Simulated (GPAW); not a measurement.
## Optical response of Mg2Ge

Aim: the dielectric function of Mg2Ge, and the optical constants that follow from it. The cell comes from an older database entry, whose edges can differ from later determinations, mostly by under a per cent.

Method: DFT, RPBE, plane-wave PAW (GPAW data sets), scalar-relativistic, RPA, optical limit, in GPAW 26.7.0.

The database entry behind the starting cell differs from later determinations by our own check (0.1 to 0.3 % short, probably kX units), so it need not match the best structure at ambient conditions.

### 1. Set-up

Symmetry: Fm-3m, No. 225, cubic system. Conventional cell: a = 6.378 Å, b = 6.378 Å, c = 6.378 Å, α = 90.00°, β = 90.00°, γ = 90.00°. Ge has 8 Mg at 2.76 Å nearest. Nearest to Mg lie 4 Ge at 2.76 Å. Farther neighbours are not listed.

As a file:

```
Ge Mg
1.0
     0.00000    3.18900    3.18900
     3.18900    0.00000    3.18900
     3.18900    3.18900    0.00000
Ge Mg
1 2
Direct
  0.00000 0.00000 0.00000
  0.75000 0.75000 0.75000
  0.25000 0.25000 0.25000
```

### 2. Bands for the response

At the fixed density, many empty bands are solved on the mesh of the response, since the spectrum sums over them.

This step: DFT, RPBE, plane-wave PAW (GPAW data sets), scalar-relativistic, bands at fixed density (GPAW 26.7.0).

nscf.py

```python
from ase.dft.bandgap import bandgap
from gpaw import GPAW, FermiDirac

calc = GPAW('gs.gpw').fixed_density(kpts={'size': (12, 12, 12), 'gamma': True}, nbands=37, convergence={'bands': 31},
                                    occupations=FermiDirac(0.05), txt='nscf.txt')
print('gap (eV)', bandgap(calc, output=None)[0])
print('direct gap (eV)', bandgap(calc, direct=True, output=None)[0])
calc.write('full.gpw', mode='all')
```

Command:

```
> OMP_NUM_THREADS=1 python nscf.py
```

Numbers of over 12 decimals in the logs are rounded to 6 here.

What it wrote:

```text
Diagonalizing LCAO Hamiltonian
Converting LCAO to pw mode
convergence criteria:
- Maximum integral of absolute [eigenst]ate change: 4e-08 eV^2 / valence electron
maximum number of iterations: 150

SCF iterations
|iter     |      energy | eigst |  dens |
|iter:   1||             | +2.91 |       |
|iter:   2||             | +2.01 |       |
|iter:   3||             | +0.65 |       |
|iter:   4||             | -0.18 |       |
|iter:   5||             | -0.84 |       |
|iter:   6||             | -1.43 |       |
|iter:   7||             | -1.87 |       |
|iter:   8||             | -2.43 |       |
|iter:   9||             | -3.18 |       |
|iter:  10||             | -3.77 |       |
|iter:  11||             | -4.49 |       |
|iter:  12||             | -5.23 |       |
|iter:  13||             | -5.94 |       |
|iter:  14||             | -6.57 |       |
|iter:  15||             | -7.16 |       |
|iter:  16||             | -7.68c|       |
SCF steps: 16
  __  _  _
 | _ |_)|_||  |
 |__||  | ||/\| - 26.7.0

Versions:
  Python: 3.12.14
  ASE:    3.29.0
  Numpy:  2.5.5
  Scipy:  1.18.1
  Libxc:  7.0.0

Input parameters:
  mode=PW(ecut=500.0),
  convergence={'bands': 31},
  gpts=array([24, 24, 24]),
  kpts=MonkhorstPack(size=(12, 12, 12), gamma=True),
  maxiter=150,
  nbands=37,
  occupations=Occupations(name='fermi-dirac', width=0.05, fixmagmom=False),
  parallel={},
  xc=XC(name='RPBE')

--- standard output ---
gap (eV) 0.148489
direct gap (eV) 1.179841
```

The job ended after 95 s (1 thread of Arm Neoverse V2, shared host; peak memory 0.25 GiB).

### 3. Dielectric function, RPA

Transitions between filled and empty bands, summed over the zone, give the optical response, so mesh, band count and broadening shape it.

The induced potential is part of this response.

This step: DFT, RPBE, plane-wave PAW (GPAW data sets), scalar-relativistic, RPA, optical limit (GPAW 26.7.0).

df.py

```python
from gpaw.response.df import DielectricFunction

df = DielectricFunction('full.gpw', frequencies={'type': 'nonlinear', 'domega0': 0.03, 'omega2': 8},
                        ecut=80,
                        eta=0.2,
                        nbands=31,
                        rate=0.1,
                        txt='df.txt')
for direction in ['x']:
    df.get_dielectric_function(xc='RPA', direction=direction, filename=f'df_{direction}.csv')
```

Command:

```
> OMP_NUM_THREADS=1 python df.py
```

What it wrote:

```text
Using integrator: PointIntegrator
NonLinearFrequencyDescriptor(from 0.000 to 98.221 eV, 539 points)
Nonperiodic BCs:  [False False False]
Using integrator: PointIntegrator
NonLinearFrequencyDescriptor(from 0.000 to 98.221 eV, 539 points)
Nonperiodic BCs:  [False False False]
Using integrator: PointIntegrator

Calculating chi0 body with:
    Ground state adapter containing:
    Number of spins: 1
    Number of kpoints: 1728
    Number of irreducible kpoints: 72
    Number of completely occupied states: 9
    Number of partially occupied states: 14

    Linear response parametrization:
    q_c: [0.0, 0.0, 0.0]
    Number of frequency points: 539
    Planewave cutoff: 80.0
    Number of bands: 31
    Number of planewaves: 113
    Broadening (eta): 0.2

Integrating chi0 body.

Symmetries of q_c:
    Direct symmetries (Uq -> q): 48
    Indirect symmetries (TUq -> q): 0
In total 48 allowed symmetries.

72 groups of equivalent kpoints. 95.833333% reduction.

Integral kind: spectral function

Calculating chi0 optical extensions with:
    Ground state adapter containing:
    Number of spins: 1
    Number of kpoints: 1728
    Number of irreducible kpoints: 72
    Number of completely occupied states: 9
    Number of partially occupied states: 14

    Linear response parametrization:
    Number of frequency points: 539
    Planewave cutoff: 80.0
    Number of bands: 31
    Number of planewaves: 113
    Broadening (eta): 0.2
Integrating chi0 head and wings.

Symmetries of q_c:
    Direct symmetries (Uq -> q): 48
    Indirect symmetries (TUq -> q): 0
In total 48 allowed symmetries.

72 groups of equivalent kpoints. 95.833333% reduction.

Integral kind: spectral function wings

Calculating drude chi0 with:
    Number of frequency points:539
    Plasma frequency decay rate: 0.1 eV

    Ground state adapter containing:
    Number of spins: 1
    Number of kpoints: 1728
    Number of irreducible kpoints: 72
    Number of completely occupied states: 9
    Number of partially occupied states: 14

Symmetries of q_c:
    Direct symmetries (Uq -> q): 48
    Indirect symmetries (TUq -> q): 0
In total 48 allowed symmetries.

72 groups of equivalent kpoints. 95.833333% reduction.

Integral kind: intraband
Plasma frequency:
[[0.31+0.j 0.  -0.j 0.  -0.j]
 [0.  -0.j 0.31+0.j 0.  -0.j]
 [0.  -0.j 0.  -0.j 0.31+0.j]]
```

It took 19 s on 1 thread; peak memory 0.52 GiB.

Read-outs, printed or worked out from the files:

```
centre of weight of the strongest loss peak in the window : 12.78 eV
```

Sum at mesh points, not converged in k. The Im ε, E ∥ x by photon energy; read off at these points:

photon energy (eV), Im ε, E ∥ x and a bar:
```
     0.50        0.6 #
     1.00        1.4 #
     1.50        3.6 ####
     2.00       12.0 #############
     2.50       24.0 ##########################
     2.70       27.3 ##############################
     3.00       23.8 ##########################
     3.50       19.6 ######################
     4.00       10.1 ###########
     4.50        7.0 ########
     5.00        6.1 #######
     5.50        4.4 #####
     6.00        2.8 ###
     6.50        2.4 ###
     7.00        1.6 ##
     7.50        1.6 ##
     8.00        1.1 #
     8.50        0.8 #
     9.00        0.6 #
     9.50        0.5 
    10.00        0.4 
    10.50        0.3 
    11.00        0.3 
    11.50        0.3 
    12.00        0.2 
    12.50        0.2 
    13.00        0.2 
    13.50        0.2 
    14.00        0.2 
    14.50        0.2 
    15.00        0.2 
    15.50        0.2 
    16.00        0.2 
    16.50        0.1 
    17.00        0.1 
    17.50        0.1 
    18.00        0.1 
    18.50        0.1
```

Values under 1 per cm are given as 1; sum at mesh points, not converged in k. Absorption coefficient, E ∥ x against photon energy:

| photon energy (eV) | absorption coefficient, E ∥ x (1/cm) |
| --- | --- |
| 1 | 16850 |
| 2 | 2.6e5 |
| 3 | 9.8e5 |
| 4 | 1.3e6 |
| 5 | 1.3e6 |
| 6 | 1.3e6 |
| 7 | 1.2e6 |
| 8 | 1.2e6 |
| 9 | 1.0e6 |
| 10 | 9.2e5 |
| 11 | 7.4e5 |
| 12 | 5.6e5 |
| 13 | 3.2e5 |
| 14 | 2.4e5 |
| 15 | 2.5e5 |
| 16 | 2.2e5 |
| 17 | 1.7e5 |
| 18 | 1.7e5 |

The loss function −Im 1/ε at q → 0, E ∥ x has structure finer than the step of the table below, so its rows give means over 1 eV, whole bins alone (the curve runs from 0.305 to 19.0 eV). Peaks (eV: height): 12.8: 5.75.

Sum at mesh points, not converged in k. Loss function −Im 1/ε at q → 0, E ∥ x against energy loss; means over each step:

| energy loss (eV) | loss function −Im 1/ε at q → 0, E ∥ x |
| --- | --- |
| 1 | 0.00517 |
| 2 | 0.0187 |
| 3 | 0.0396 |
| 4 | 0.0638 |
| 5 | 0.104 |
| 6 | 0.128 |
| 7 | 0.181 |
| 8 | 0.223 |
| 9 | 0.336 |
| 10 | 0.565 |
| 11 | 1.25 |
| 12 | 3.23 |
| 13 | 4.81 |
| 14 | 2.07 |
| 15 | 1.42 |
| 16 | 0.908 |
| 17 | 0.596 |
| 18 | 0.467 |

Sum at mesh points, not converged in k. Reflectivity at normal incidence, E ∥ x against photon energy; read off at these points:

| photon energy (eV) | reflectivity at normal incidence, E ∥ x (%) |
| --- | --- |
| 0.50 | 34.5 |
| 1.00 | 36.8 |
| 1.50 | 40.9 |
| 2.00 | 45.3 |
| 2.50 | 51.9 |
| 3.00 | 54.6 |
| 3.50 | 59.1 |
| 3.89 | 63.3 |
| 4.00 | 62.9 |
| 4.50 | 59.3 |
| 5.00 | 56.3 |
| 5.50 | 57.0 |
| 6.00 | 62.9 |
| 6.50 | 59.1 |
| 7.00 | 61.2 |
| 7.50 | 57.6 |
| 8.00 | 61.1 |
| 8.50 | 64.9 |
| 9.00 | 61.7 |
| 9.50 | 61.2 |
| 10.00 | 60.4 |
| 10.50 | 58.8 |
| 11.00 | 56.5 |
| 11.50 | 48.6 |
| 12.00 | 41.5 |
| 12.50 | 36.9 |
| 13.00 | 25.4 |
| 13.50 | 17.0 |
| 14.00 | 10.7 |
| 14.50 | 9.07 |
| 15.00 | 8.26 |
| 15.50 | 6.37 |
| 16.00 | 5.31 |
| 16.50 | 4.76 |
| 17.00 | 3.70 |
| 17.50 | 3.06 |
| 18.00 | 2.70 |
| 18.50 | 2.24 |

Sum at mesh points, not converged in k. The Im ε, E ∥ x by photon energy; read off at these points:

| photon energy (eV) | without local fields | with local fields |
| --- | --- | --- |
| 1.0 | 1.61 | 1.36 |
| 2.0 | 14.8 | 12.0 |
| 2.7 | 34.7 | 27.3 |
| 3.0 | 29.8 | 23.8 |
| 4.0 | 10.3 | 10.1 |
| 5.0 | 5.85 | 6.14 |
| 6.0 | 2.35 | 2.83 |
| 7.0 | 1.31 | 1.64 |
| 8.0 | 0.795 | 1.14 |
| 9.0 | 0.481 | 0.629 |
| 10.0 | 0.327 | 0.421 |
| 11.0 | 0.237 | 0.275 |
| 12.0 | 0.212 | 0.241 |
| 13.0 | 0.172 | 0.168 |
| 14.0 | 0.199 | 0.178 |
| 15.0 | 0.140 | 0.192 |
| 16.0 | 0.122 | 0.174 |
| 17.0 | 0.0924 | 0.134 |
| 18.0 | 0.0855 | 0.140 |

From ε follow the optical constants at some laser and lamp lines:

| wavelength (nm) | n | k | R (%) | 1/α |
| --- | --- | --- | --- | --- |
| 1064 | 4.18 | 0.235 | 37.8 | 360 nm |
| 532 | 4.95 | 1.982 | 49.7 | 21 nm |
| 405 | 3.59 | 3.297 | 55.0 | 9.8 nm |
| 365 | 2.92 | 3.530 | 58.0 | 8.2 nm |
| 308 | 1.54 | 3.171 | 62.7 | 7.7 nm |
| 248 | 1.23 | 2.503 | 56.3 | 7.9 nm |
| 193 | 0.66 | 1.901 | 58.4 | 8.1 nm |

In reflection the computed colour is faintly blue: x = 0.298, y = 0.317, luminous reflectivity 48 %.

### 4. What came out

- centre of weight of the strongest loss peak in the window, first axis: 12.8 eV

In words: At this level (RPBE, RPA) Mg2Ge is a semimetal or has a tiny gap, with few carriers whose number hangs on mesh and smearing,. The mesh is too coarse to trust the carriers' weight, the reflectivity or the colour to better than tens of per cent. In reflection the computed colour is faintly blue: x = 0.298, y = 0.317, luminous reflectivity 48 %. The carriers' damping of 0.1 eV is typed, not computed; it shapes the response at the lowest energies. The curves end at 19 eV, about where the summed bands run out. The gap is so small that the smearing puts carriers across it; at a true gap they would be absent, and excitons are missing too. GPAW's carrier term has the form −ωp²/(ω + i·rate)², which damps like twice the rate and fails at low energy, so the curves leave the lowest energies out. The sum runs over mesh points 0.14 Å⁻¹ apart with no interpolation, so peaks are partly noise of the mesh, and the Drude plasma energy, a sum over the Fermi surface, isn't converged.

[Machine, clock and banner lines and Python warnings are left out of the logs.]

[Logs are printed without paths, hosts, clocks, repeated set-up lines and the standing remarks that a program may print on its own settings, such as how far it seeks lower states.]

[Hosts, paths, dates, database ids (printed as entryN), source tags and the programs' standing remarks are cut or masked in the printed files.]
